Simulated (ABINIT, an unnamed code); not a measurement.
## Bi2O3 (R-3c): G0W0 with ABINIT, start to end

How does a plane-wave GW calculation on Bi2O3 (R-3c) run from the first input to the gap?

Method: PBEsol and many-body steps on it, plane waves, in ABINIT 10.8.3.

## 1. Starting point

The structure is trigonal, space group R-3c (No. 167). The conventional cell has a = 6.336 Å, b = 6.336 Å, c = 13.853 Å, α = 90.00°, β = 90.00°, γ = 120.00°. Nearest to Bi lie 6 O at 2.26 to 2.51 Å. O has 4 Bi at 2.26 to 2.51 Å nearest. Farther neighbours and most contacts between anions are not listed.

Coordinates:

```cif
data_structure
_symmetry_space_group_name_H-M 'P 1'
_symmetry_Int_Tables_number 1
_cell_length_a 5.8911
_cell_length_b 5.8911
_cell_length_c 5.8911
_cell_angle_alpha 65.067
_cell_angle_beta 65.067
_cell_angle_gamma 65.067
_cell_volume 160.56
loop_
_atom_site_label
_atom_site_type_symbol
_atom_site_fract_x
_atom_site_fract_y
_atom_site_fract_z
_atom_site_occupancy
Bi1 Bi 0.86514 0.86514 0.86514 1
Bi2 Bi 0.63486 0.63486 0.63486 1
Bi3 Bi 0.36514 0.36514 0.36514 1
Bi4 Bi 0.13486 0.13486 0.13486 1
O5 O 0.50224 0.99776 0.25000 1
O6 O 0.25000 0.50224 0.99776 1
O7 O 0.99776 0.25000 0.50224 1
O8 O 0.00224 0.75000 0.49776 1
O9 O 0.75000 0.49776 0.00224 1
O10 O 0.49776 0.00224 0.75000 1
```

The cell and positions are those that the Materials Project relaxed with its own functionals (PBE, PBE+U or r2SCAN), kept fixed. Spin-orbit coupling is left out unless a step names it.

## 2. Ground state

This step: ABINIT 10.8.3; DFT, PBEsol, plane waves, norm-conserving pseudopotentials.

The ground-state density comes first.

The input, run.abi:

```
acell 3*1.0 Angstrom
rprim 
  3.168184929186 1.829152421708 4.617593938700
  -3.168184929186 1.829152421708 4.617593938700
  0.000000000000 -3.658304843416 4.617593938700
ntypat 2
znucl 83 8
natom 10
typat 1 1 1 1 2 2 2 2 2 2
xred 
  0.865141990000 0.865141990000 0.865141990000
  0.634858010000 0.634858010000 0.634858010000
  0.365141990000 0.365141990000 0.365141990000
  0.134858010000 0.134858010000 0.134858010000
  0.502239760000 0.997760240000 0.250000000000
  0.250000000000 0.502239760000 0.997760240000
  0.997760240000 0.250000000000 0.502239760000
  0.002239760000 0.750000000000 0.497760240000
  0.750000000000 0.497760240000 0.002239760000
  0.497760240000 0.002239760000 0.750000000000
pp_dirpath "pseudos"
pseudos "Bi.upf, O.upf"
ecut 42
ngkpt 4 4 4
nshiftk 1
shiftk 0 0 0
kptopt 1
chksymbreak 0
nband 73
occopt 1
tolvrs 1e-10
nstep 60
prtwf 0
optforces 0
optstress 0
indata_prefix "in"
outdata_prefix "out"
tmpdata_prefix "tmp"
```

On the command line:

```
$ OMP_NUM_THREADS=1 mpirun -n 8 abinit run.abi > log
```

Numbers of over 12 decimals in the logs are rounded to 6 here.

What it wrote:

```text
.Version 10.8.3 of ABINIT. v10.8.2 released Aug 2026.

 Symmetries : space group R-3 c (#167); Bravais hR (rhombohedral)
================================================================================
 Values of the parameters that define the memory need of the present run
     intxc =       0    ionmov =       0      iscf =       7    lmnmax =       6
     lnmax =       6     mgfft =      72  mpssoang =       3    mqgrid =    3001
     natom =      10  nloc_mem =       1    nspden =       1   nspinor =       1
    nsppol =       1      nsym =      12    n1xccc =    2501    ntypat =       2
    occopt =       1   xclevel =       2
-    mband =          73        mffmem =           1         mkmem =           2
       mpw =       14103          nfft =      373248          nkpt =          13
================================================================================
  Rough estimation (10% accuracy) of disk space for files :
================================================================================

--------------------------------------------------------------------------------
------------- Echo of variables that govern the present computation ------------
--------------------------------------------------------------------------------
 -outvars: echo values of preprocessed input variables --------
            acell      1.8897261259E+00  1.8897261259E+00  1.8897261259E+00 Bohr

      chksymbreak           0
             ecut      4.20000000E+01 Hartree
-          fftalg         312

              ixc     -116133
              kpt      0.00000000E+00  0.00000000E+00  0.00000000E+00
                       2.50000000E-01  0.00000000E+00  0.00000000E+00
                       5.00000000E-01  0.00000000E+00  0.00000000E+00
                       2.50000000E-01  2.50000000E-01  0.00000000E+00
                       5.00000000E-01  2.50000000E-01  0.00000000E+00
                      -2.50000000E-01  2.50000000E-01  0.00000000E+00
                       5.00000000E-01  5.00000000E-01  0.00000000E+00
                       2.50000000E-01  2.50000000E-01  2.50000000E-01
                       5.00000000E-01  2.50000000E-01  2.50000000E-01
                      -2.50000000E-01  2.50000000E-01  2.50000000E-01
                       5.00000000E-01  5.00000000E-01  2.50000000E-01
[...]
kptrlatt        4    0    0      0    4    0      0    0    4
          kptrlen      4.45304605E+01
P           mkmem           2
            natom          10
            nband          73
            ngfft          72      72      72
             nkpt          13
            nstep          60
             nsym          12
           ntypat           2
              occ      2.000000  2.000000  2.000000  2.000000  2.000000  2.000000
                       2.000000  2.000000  2.000000  2.000000  2.000000  2.000000
                       2.000000  2.000000  2.000000  2.000000  2.000000  2.000000
                       2.000000  2.000000  2.000000  2.000000  2.000000  2.000000
                       2.000000  2.000000  2.000000  2.000000  2.000000  2.000000
                       2.000000  2.000000  2.000000  2.000000  2.000000  2.000000
                       2.000000  2.000000  2.000000  2.000000  2.000000  2.000000
                       2.000000  2.000000  2.000000  2.000000  2.000000  2.000000
                       2.000000  2.000000  2.000000  2.000000  2.000000  2.000000
                       2.000000  2.000000  2.000000  2.000000  2.000000  2.000000
                       2.000000  2.000000  2.000000  2.000000  0.000000  0.000000
                       0.000000  0.000000  0.000000  0.000000  0.000000  0.000000
                       0.000000
        optforces           0
        optstress           0
            prtwf           0
            rprim      3.1681849292E+00  1.8291524217E+00  4.6175939387E+00
[...]
spgroup         167

           tolvrs      1.00000000E-10

             xred      8.6514199000E-01  8.6514199000E-01  8.6514199000E-01
[...]
znucl       83.00000    8.00000

================================================================================

 chkinp: Checking input parameters for consistency.

================================================================================
== DATASET  1 ==================================================================
-   mpi_nproc: 8, omp_nthreads: 1 (-1 if OMP is not activated)
-    --> not optimal distribution: autoparal keyword recommended in input file <--

--- !DatasetInfo
iteration_state: {dtset: 1, }
dimensions: {natom: 10, nkpt: 13, mband: 73, nsppol: 1, nspinor: 1, nspden: 1, mpw: 14103, }
cutoff_energies: {ecut:  42.0, pawecutdg:  -1.0, }
electrons: {nelect:   1.28000000E+02, charge:   0.00000000E+00, occopt:   1.00000000E+00, tsmear:   1.00000000E-02, }

 Real(R)+Recip(G) space primitive vectors, cartesian coordinates (Bohr,Bohr^-1):
 R(1)=  5.9870018  3.4565971  8.7259879  G(1)=  0.0835143  0.0482170  0.0382001
 R(2)= -5.9870018  3.4565971  8.7259879  G(2)= -0.0835143  0.0482170  0.0382001
 R(3)=  0.0000000 -6.9131942  8.7259879  G(3)=  0.0000000 -0.0964340  0.0382001
 Unit cell volume ucvol=  1.0834878E+03 bohr^3
 Angles (23,13,12)=  6.50665533E+01  6.50665533E+01  6.50665533E+01 degrees

[...]
--------------------------------------------------------------------------------

_setup2: Arith. and geom. avg. npw (full set) are   14082.172   14082.164

================================================================================

--- !BeginCycle
iteration_state: {dtset: 1, }
solver: {iscf: 7, nstep: 60, nline: 4, wfoptalg: 0, }
tolerances: {tolvrs: 1.00E-10, }

     iter   Etot(hartree)      deltaE(h)  residm     vres2
 ETOT  1  -1025.2801122278    -1.025E+03 2.583E-01 4.237E+03
 ETOT  2  -1026.1007373599    -8.206E-01 2.129E-02 5.428E+03
 ETOT  3  -1027.0904908448    -9.898E-01 1.524E-02 4.647E+02
 ETOT  4  -1027.1372686903    -4.678E-02 7.964E-03 1.269E+02
 ETOT  5  -1027.1519576861    -1.469E-02 2.336E-03 6.098E+00
 ETOT  6  -1027.1525182623    -5.606E-04 1.647E-03 2.526E-01
 ETOT  7  -1027.1525508039    -3.254E-05 2.618E-03 8.211E-02
 ETOT  8  -1027.1525576310    -6.827E-06 4.333E-03 4.983E-04
 ETOT  9  -1027.1525576795    -4.849E-08 8.651E-04 4.574E-06
 ETOT 10  -1027.1525576801    -5.482E-10 9.933E-04 2.610E-07
 ETOT 11  -1027.1525576801    -3.706E-11 1.222E-04 1.926E-08
 ETOT 12  -1027.1525576801    -5.002E-11 2.250E-04 4.963E-10
 ETOT 13  -1027.1525576801     3.979E-11 9.885E-05 7.376E-12

 At SCF step   13       vres2   =  7.38E-12 < tolvrs=  1.00E-10 =>converged.

--- !ResultsGS
iteration_state: {dtset: 1, }
comment   : Summary of ground state results
lattice_vectors:
- [  5.9870018,   3.4565971,   8.7259879, ]
- [ -5.9870018,   3.4565971,   8.7259879, ]
- [  0.0000000,  -6.9131942,   8.7259879, ]
lattice_lengths: [  11.13262,   11.13262,   11.13262, ]
lattice_angles: [ 65.067,  65.067,  65.067, ] # degrees, (23, 13, 12)
lattice_volume:   1.0834878E+03
convergence: {deltae:  3.979E-11, res2:  7.376E-12, residm:  9.885E-05, diffor:  0.000E+00, }
etotal    :  -1.02715256E+03
entropy   :   0.00000000E+00
fermie    :   2.92297424E-01
cartesian_stress_tensor: null
pressure_GPa: null
xred      :
- [  8.6514E-01,   8.6514E-01,   8.6514E-01, Bi]
- [  6.3486E-01,   6.3486E-01,   6.3486E-01, Bi]
- [  3.6514E-01,   3.6514E-01,   3.6514E-01, Bi]
- [  1.3486E-01,   1.3486E-01,   1.3486E-01, Bi]
- [  5.0224E-01,   9.9776E-01,   2.5000E-01,  O]
- [  2.5000E-01,   5.0224E-01,   9.9776E-01,  O]
- [  9.9776E-01,   2.5000E-01,   5.0224E-01,  O]
- [  2.2398E-03,   7.5000E-01,   4.9776E-01,  O]
- [  7.5000E-01,   4.9776E-01,   2.2398E-03,  O]
- [  4.9776E-01,   2.2398E-03,   7.5000E-01,  O]
cartesian_forces: null
force_length_stats: {min: null, max: null, mean: null, }

 Integrated electronic density in atomic spheres:
 ------------------------------------------------
 Atom  Sphere_radius  Integrated_density
[...]
================================================================================

 ----iterations are completed or convergence reached----

 Mean square residual over all n,k,spin=   25.531E-08; max=  98.855E-06
 reduced coordinates (array xred) for   10 atoms
[...]
0.250000000000      0.502239760000      0.997760240000
       0.997760240000      0.250000000000      0.502239760000
       0.002239760000      0.750000000000      0.497760240000
       0.750000000000      0.497760240000      0.002239760000
       0.497760240000      0.002239760000      0.750000000000
 rms dE/dt=  0.0000E+00; max dE/dt=  0.0000E+00; dE/dt below (all hartree)
    1       0.000000000000      0.000000000000      0.000000000000
    2       0.000000000000      0.000000000000      0.000000000000
    3       0.000000000000      0.000000000000      0.000000000000
    4       0.000000000000      0.000000000000      0.000000000000
    5       0.000000000000      0.000000000000      0.000000000000
    6       0.000000000000      0.000000000000      0.000000000000
    7       0.000000000000      0.000000000000      0.000000000000
    8       0.000000000000      0.000000000000      0.000000000000
    9       0.000000000000      0.000000000000      0.000000000000
   10       0.000000000000      0.000000000000      0.000000000000

 cartesian coordinates (angstrom) at end:
[...]
6     -0.799142    -2.274150     8.080789
    7      2.369043     0.444998     8.080789
    8     -2.369043    -0.444998     5.771992
    9      0.799142     2.274150     5.771992
   10      1.569901    -1.829152     5.771992
 length scales=  1.889726125908  1.889726125908  1.889726125908 bohr
              =  1.000000000000  1.000000000000  1.000000000000 angstroms
 prteigrs : about to open file out_EIG
 Fermi (or HOMO) energy (hartree) =   0.29230   Average Vxc (hartree)=  -0.41275
 Eigenvalues (hartree) for nkpt=  13  k points:
 kpt#   1, nband= 73, wtk=  0.01563, kpt=  0.0000  0.0000  0.0000 (reduced coord)
  -5.32627   -5.32627   -5.32626   -5.32626   -3.04950   -3.04950   -3.04950   -3.04950
  -3.04950   -3.04950   -3.04950   -3.04950   -3.04823   -3.04823   -3.04815   -3.04814
  -0.53414   -0.53414   -0.53079   -0.53079   -0.53071   -0.53003   -0.52618   -0.52618
  -0.52483   -0.52483   -0.52459   -0.52459   -0.52419   -0.52419   -0.52339   -0.52339
  -0.52333   -0.52333   -0.52243   -0.52022   -0.40046   -0.34262   -0.32831   -0.32831
  -0.30777   -0.30777   -0.10028   -0.09457   -0.04637    0.01121    0.08955    0.09064
   0.09064    0.11728    0.11728    0.14651    0.20598    0.20598    0.20634    0.20634
   0.21656    0.22023    0.22023    0.23232    0.23232    0.23466    0.27414    0.29230
   0.41602    0.41602    0.44558    0.44558    0.45711    0.48258    0.48462    0.48462
   0.48973
 prteigrs : prtvol=0 or 1, do not print more k-points.

--- !EnergyTerms
iteration_state     : {dtset: 1, }
comment             : Components of total free energy in Hartree
kinetic             :  3.26511601671568E+02
hartree             :  2.83729873110798E+02
xc                  : -1.66490761107722E+02
Ewald energy        : -5.88117754275150E+02
psp_core            :  1.78276657560325E+01
local_psp           : -9.37515955614140E+02
non_local_psp       :  3.69027727785128E+01
total_energy        : -1.02715255768010E+03
total_energy_eV     : -2.79502449805805E+04
band_energy         : -1.34495208656118E+02

== END DATASET(S) ==============================================================
================================================================================

 -outvars: echo values of variables after computation  --------
           etotal     -1.0271525577E+03
            nband          73
             nkpt          13
          spgroup         167
 [... the other variables as echoed above ...]

 Calculation completed.
```

Wall time 2.5 min (8 MPI ranks of Arm Neoverse V2, shared host); peak memory 1.5 GiB.

Numbers from this step:

```yaml
total_energy: -27950.2450 eV
gap: 2.237 eV
k_of_the_valence_top: 0, 0, 0
k_of_the_conduction_bottom: -0.25, 0.5, 0.25
least_direct_gap: 2.762 eV
```

The gap is indirect, with the least direct gap 0.52 eV higher.

(Part 1 of 3 ends here.)

[Paths, hosts, dates, memory and timing lines, banners, echoed tables and standing remarks are left out of the program output.]

[Logs are printed without paths, hosts, clocks, repeated set-up lines and the standing remarks that a program may print on its own settings, such as how far it seeks lower states.]

[Runs of the session that timed out or met a known fault of the program may be left out.]

[Hosts, paths, dates, database ids (printed as entryN), source tags and the programs' standing remarks are cut or masked in the printed files.]

[G0W0 gaps are taken among the corrected bands and points alone; a level outside them can change the order at an edge.]

[Where the unnamed code stands beside ABINIT at settings called matched, ABINIT's density can come from a denser mesh and the files from another edition; pairs whose starting gaps differed by over 0.03 eV were left out, so agreement reads better than it is.]
